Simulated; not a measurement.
# From PBE to G0W0: CsPbCl3 (Pm-3m), part 2 of 2

Wanted: the gap of CsPbCl3 (Pm-3m) with a many-body correction, and the time that it takes.

PBE, then G0W0 on it, plane waves, PAW. Known limits of the many-body steps: finite bands, screening cutoff and k mesh; no spin-orbit coupling in G0W0.

So far. Step 2 (Bands along the symmetry lines): Over mesh and path the gap is 1.926 eV, direct, at k = (0.500, 0.500, 0.500). Step 3 (G0W0 on the 4×4×4 mesh): Over 3 of 10 irreducible mesh points the G0W0 gap is 3.276 eV, direct, at k = (-0.500, -0.500, -0.500). The PBE gap of this run on the mesh is 1.926 eV. The two states that bound the G0W0 gap lie that far apart at the start, so the correction of the gap is 3.276 − 1.926 = +1.350 eV.

In doubt: masses and optical values from hybrid runs of this build are listed as unsure (in some of the runs), which bears on the screening that GW takes from such a start.

## Step 4: Spin-orbit coupling in PBE

This run has two-component orbitals with spin-orbit coupling.

This step: DFT, PBE with spin-orbit coupling, plane waves, PAW.

Input file input.yaml:

```yaml
crystal:
  lattice:
    - [5.605, 0.0, 0.0]
    - [0.0, 5.605, 0.0]
    - [0.0, 0.0, 5.605]
  atoms:
    - { symbol: Cs, position: [0.0, 0.0, 0.0] }
    - { symbol: Pb, position: [0.5, 0.5, 0.5] }
    - { symbol: Cl, position: [0.5, 0.5, 0.0] }
    - { symbol: Cl, position: [0.0, 0.5, 0.5] }
    - { symbol: Cl, position: [0.5, 0.0, 0.5] }
kpoints:
  mp_grid: { grid: [4, 4, 4] }
  band_path:
    path: [[0.0, 0.0, 0.0], [0.0, 0.5, 0.0], [0.5, 0.5, 0.0], [0.5, 0.5, 0.5]]
    npoints: 1
hamiltonian:
  xc: pbe
scf:
  occupations: { method: fixed }
  n_extra_bands: 10
magnetization:
  noncollinear: true
  spin_orbit: true
output:
  eigenvalues: true
  write_density: true
  write_potential: true
  elf: true
  volumetric_format: npy
```

Launch:

```bash
$ dft run input.yaml --threads 3 --pin off --max-ram 64512MiB --backend cuda --events-out ev --progress --plain --runs-dir out --devices 1 --max-vram 24GiB  # rebuilt from the run's record
```

Numbers of over 12 decimals in the logs are rounded to 6 here.

The log of the run:

```text
[...]
GPUs: using 1 of 1 available (devices: 1).
[...]
non-collinear run that drives no moment, with spin-orbit: no starting moment large enough to seed its density (crystal.atoms[].spin), no starting occupations that ask for one, no magnetisation constraint and no magnetic field, so the semilocal B_xc is pinned to zero
[...]
GPU FFT provider: cuFFT
GPU libraries: cuBLAS 13.8.2, cuFFT 12.4.0, cuSOLVER 12.3.4
Crystal: 5 atoms, lattice volume = 176.087 Å³
Basis set: ecut = 420 eV, 3407 PW (Γ)
Bands: 54, of which v1, the nominal top of the filled ones, is band 44 counted from 1 (43 counted from 0)
Symmetry: 48 space group operations + 48 with time reversal
[...]
k-points: 10 of 64
Projection manifold: j_resolved (fully-relativistic pseudo-atomic orbitals)
[...]
GPU buffer pool allocated for 64000 grid points (all kernels)
[...]
SCF iter   1: F=—  HF=-20867.020395 eV  |F-HF|=—  |Δ(HF+E_count)|=         —  Δρ=2.25e-2  dr2=2.18e0  dr2_m=0.00e0 (ungated)  ethr=3.10e-3  |M|=0.00e0 ∫|m|=0.00e0 μB  |m|>n=0.0e0 m-floor=0.0e0 τ_xc=0.0e0  β_m=0.30  ⟨swp⟩=7.6  Hψ=1184  notcnv=0  defer=52
[...]
spin=Noncollinear: Resta preconditioning applied to the charge; magnetization (m_x, m_y, m_z) channels mix plain (no charge-response kernel on spin).
SCF iter   2: F=—  HF=-20866.521080 eV  |F-HF|=—  |Δ(HF+E_count)|=   4.99e-1  Δρ=1.52e-2  dr2=1.18e0  dr2_m=0.00e0 (ungated)  ethr=3.10e-3  |M|=0.00e0 ∫|m|=0.00e0 μB  |m|>n=0.0e0 m-floor=0.0e0 τ_xc=0.0e0  β_m=0.65  ⟨swp⟩=3.1  Hψ=359  notcnv=0  defer=54
[...]
SCF iter   8: F=-20865.946326 eV  HF=-20865.946326 eV  |F-HF|=6.08e-9  |Δ(HF+E_count)|=   2.67e-7  Δρ=1.79e-6  dr2=7.16e-9  dr2_m=0.00e0 (ungated)  ethr=2.27e-10  |M|=0.00e0 ∫|m|=0.00e0 μB  |m|>n=0.0e0 m-floor=0.0e0 τ_xc=0.0e0  ⟨swp⟩=16.8  Hψ=1610  notcnv=0
SCF 1 converged in 8 iterations: F = -20865.946326 eV  dr2 = 7.16e-9
[...]
concurrent solve slots: 2 of 3 are kept, ahead of what memory takes: no pass of the eigensolver takes more rounds on 2
[...]
SCF converged after 8 iterations
Magnetization: |M| = 0.0000 μB,  M = (+0.0000, +0.0000, +0.0000) μB
Absolute magnetization: 0.0000 μB (∫|m|)
  site 0: m = (+0.0000, +0.0000, +0.0000) μB, |m| = 0.0000 μB  (R = 1.63 Å)
  site 1: m = (+0.0000, +0.0000, +0.0000) μB, |m| = 0.0000 μB  (R = 1.16 Å)
  site 2: m = (+0.0000, +0.0000, +0.0000) μB, |m| = 0.0000 μB  (R = 1.16 Å)
  site 3: m = (+0.0000, +0.0000, +0.0000) μB, |m| = 0.0000 μB  (R = 1.16 Å)
  site 4: m = (+0.0000, +0.0000, +0.0000) μB, |m| = 0.0000 μB  (R = 1.16 Å)
Free energy (F): -20865.946326 eV
[...]
Internal energy: -20865.946326 eV  (E = F + TS)
E sigma→0 (E₀):  -20865.946326 eV
Fermi energy:    4.144840 eV
[...]
--- Band table (eV; the first three rows and the last of 10) ---
  k-point 0: bands = [... 40 lower, 1.6106, 1.6106, 1.6106, 1.6106, 7.4497, 7.4497, 8.3816, 8.3816, ... 6 higher]
  k-point 1: bands = [... 40 lower, 1.5502, 1.5502, 1.6842, 1.6842, 7.8695, 7.8695, 8.2080, 8.2080, ... 6 higher]
  k-point 2: bands = [... 40 lower, 1.4802, 1.4802, 2.4369, 2.4369, 6.7531, 6.7531, 8.7068, 8.7068, ... 6 higher]
  k-point 9: bands = [... 40 lower, 1.9000, 1.9000, 4.1448, 4.1448, 4.8403, 4.8403, 6.4861, 6.4861, ... 6 higher]
```

Elapsed: 5 s, on 1 × NVIDIA H100 80GB HBM3 (shared by 3 runs) with 3 threads of AMD EPYC 7R13 (Zen 3), shared host; peak memory 1.1 GiB; 8 s of CPU time.

This step gave:

* gap: 0.6955 eV
* valence top at: R
* conduction bottom at: R
* least direct gap: 0.6955 eV

Over mesh and listed points the gap is 0.695 eV, direct, at k = (0.500, 0.500, 0.500). PBE+SOC against PBE: 0.695 − 1.926 = −1.231 eV, with the same mesh, set of files (read in its fully relativistic form for the spin-orbit run) and cutoff, and both edges at the same k points. The spin-orbit run sees mesh and listed points alone, so its gap is an upper bound: the coupling can move an edge off these points, and the change over the zone, its sign included where it is small, is not known.

## Step 5: The runs together

Each gap is the least one over the points named; times are wall times on shared hosts, not benchmarks. A G0W0 time includes the run's own self-consistent start. Runs with listed points see these and the mesh alone, so an edge that moves elsewhere is missed. Rows marked * are further runs, not shown as steps, whose inputs differ from the G0W0 step on the same start in the columns given; solver thresholds can differ too. Symmetry makes (0.500, 0.500, 0.500) and (-0.500, -0.500, -0.500) one point.

```
    level   mesh       files, cutoff     bands summed, screening                           points  gap (eV)               valence top         conduction bottom  least direct gap (eV)   time
      PBE  4×4×4  soft_2 PAW, 420 eV                           -                    mesh and path     1.926     (0.500, 0.500, 0.500)     (0.500, 0.500, 0.500)                  1.926  5.2 s
  PBE+SOC  4×4×4  soft_2 PAW, 420 eV                           -           mesh and listed points     0.695     (0.500, 0.500, 0.500)     (0.500, 0.500, 0.500)                  0.695    5 s
G0W0@PBE*  4×4×4  soft_2 PAW, 420 eV                  194, 57 eV  5 of 10 irreducible mesh points     2.911  (-0.500, -0.500, -0.500)  (-0.500, -0.500, -0.500)                  2.911  7.3 s
G0W0@PBE*  4×4×4  soft_2 PAW, 420 eV                 508, 114 eV  3 of 10 irreducible mesh points     3.085  (-0.500, -0.500, -0.500)  (-0.500, -0.500, -0.500)                  3.085   11 s
 G0W0@PBE  4×4×4  soft_2 PAW, 420 eV                1069, 190 eV  3 of 10 irreducible mesh points     3.276  (-0.500, -0.500, -0.500)  (-0.500, -0.500, -0.500)                  3.276   39 s
G0W0@PBE*  2×2×2  soft_2 PAW, 420 eV                 508, 114 eV    all 4 irreducible mesh points     2.977  (-0.500, -0.500, -0.500)  (-0.500, -0.500, -0.500)                  2.977  8.9 s
G0W0@PBE*  4×4×4  soft_2 PAW, 420 eV  1069, 190 eV, plasmon pole  3 of 10 irreducible mesh points     3.195  (-0.500, -0.500, -0.500)  (-0.500, -0.500, -0.500)                  3.195   31 s
```

## Step 6: Outcome

| Item | Value |
| --- | --- |
| PBE gap over mesh and path | 1.926 eV, direct, at k = (0.500, 0.500, 0.500) |
| G0W0@PBE gap over 3 of 10 irreducible mesh points | 3.276 eV, direct, at k = (-0.500, -0.500, -0.500) |
| PBE+SOC gap over mesh and listed points | 0.695 eV |
| GW settings | 4×4×4 mesh, 1047 empty bands, screening to 190 eV |
| known limits | finite bands, screening cutoff and k mesh; no spin-orbit coupling in G0W0 |

In words: Over 3 of 10 irreducible mesh points the G0W0 gap is 3.276 eV, direct, at k = (-0.500, -0.500, -0.500). The PBE gap of this run on the mesh is 1.926 eV. The two states that bound the G0W0 gap lie that far apart at the start, so the correction of the gap is 3.276 − 1.926 = +1.350 eV. The valence state moves by 3.141 − 4.122 = −0.981 eV and the conduction state by 6.417 − 6.048 = +0.369 eV, on the run's own scale; with 194 bands the edge states move by −0.257 and +0.728 eV, so the split between the edges depends on the bands and cutoff. Both edges that PBE shows over mesh and path lie at k points where levels were corrected. Levels at other points were not corrected, so a lower G0W0 gap elsewhere in the zone is not ruled out. From 194 bands and 57 eV to 1069 bands and 190 eV the gap moves by 3.276 − 2.911 = +0.365 eV (rung by rung 2.911, 3.085, 3.276 eV); bands and screening cutoff rise together, so their parts are not told apart. A line in one over the bands through the two highest rungs gives 3.276 + (3.276 − 3.085) × 508 / (1069 − 508) = 3.449 eV, and through the pair below 3.085 + (3.085 − 2.911) × 194 / (508 − 194) = 3.193 eV. The two differ by 0.256 eV, not under the 0.030 eV asked, so the law does not hold well over these rungs and the limit is not known. With the 2×2×2 mesh in place of the 4×4×4 mesh and all else as in the G0W0@PBE row with 508 bands, the gap differs by 2.977 − 3.085 = −0.108 eV, and that of the start by 1.872 − 1.926 = −0.054 eV. With the plasmon pole model in place of the contour deformation model and all else as in the G0W0@PBE row with 1069 bands, the gap differs by 3.195 − 3.276 = −0.081 eV. G0W0 on other starts in this series, not shown as steps and not all at these settings: 3.707 eV on HSE06 (4×4×4, soft_2 PAW, 1069 bands, 190 eV) and 3.915 eV on PBE0 (4×4×4, soft_2 PAW, 1069 bands, 190 eV). PBE+SOC against PBE: 0.695 − 1.926 = −1.231 eV, with the same mesh, set of files (read in its fully relativistic form for the spin-orbit run) and cutoff, and both edges at the same k points. The spin-orbit run sees mesh and listed points alone, so its gap is an upper bound: the coupling can move an edge off these points, and the change over the zone, its sign included where it is small, is not known. What spin-orbit coupling does to the G0W0 levels was not computed, so no sum with the G0W0 gap is formed. The G0W0 runs are scalar-relativistic. This is the ideal cubic cell; tilts or off-centring, which many perovskites show locally, are not in it. G0W0@PBE runs of this series with other atomic data on the same mesh, not shown as steps, give 3.260 eV (hard PAW, 660 eV, 1578 bands, screening to 247 eV); where bands and cutoffs differ too, the part of the files is not isolated.

[Paths, hosts, dates, memory and timing lines, banners, echoed tables and standing remarks are left out of the program output.]

[Logs are printed without paths, hosts, clocks, repeated set-up lines and the standing remarks that a program may print on its own settings, such as how far it seeks lower states.]

[Runs of the session that timed out or met a known fault of the program may be left out.]

[Cells called generated may have been cut or substituted from an entry of the Crystallography Open Database or the Materials Project.]

[Hosts, paths, dates, database ids (printed as entryN), source tags and the programs' standing remarks are cut or masked in the printed files.]

[Where an RPA ε∞ is given, it is that of the G0W0 mesh and is not shown converged in it. Names of k-points follow the symmetry that the program found, which can be lower than the space group named. Band edges on a path are those of the sampled points; other points can move an edge, and change direct to indirect where valleys lie close.]

[Hybrid gaps are those of their k-mesh and are not shown converged in it.]
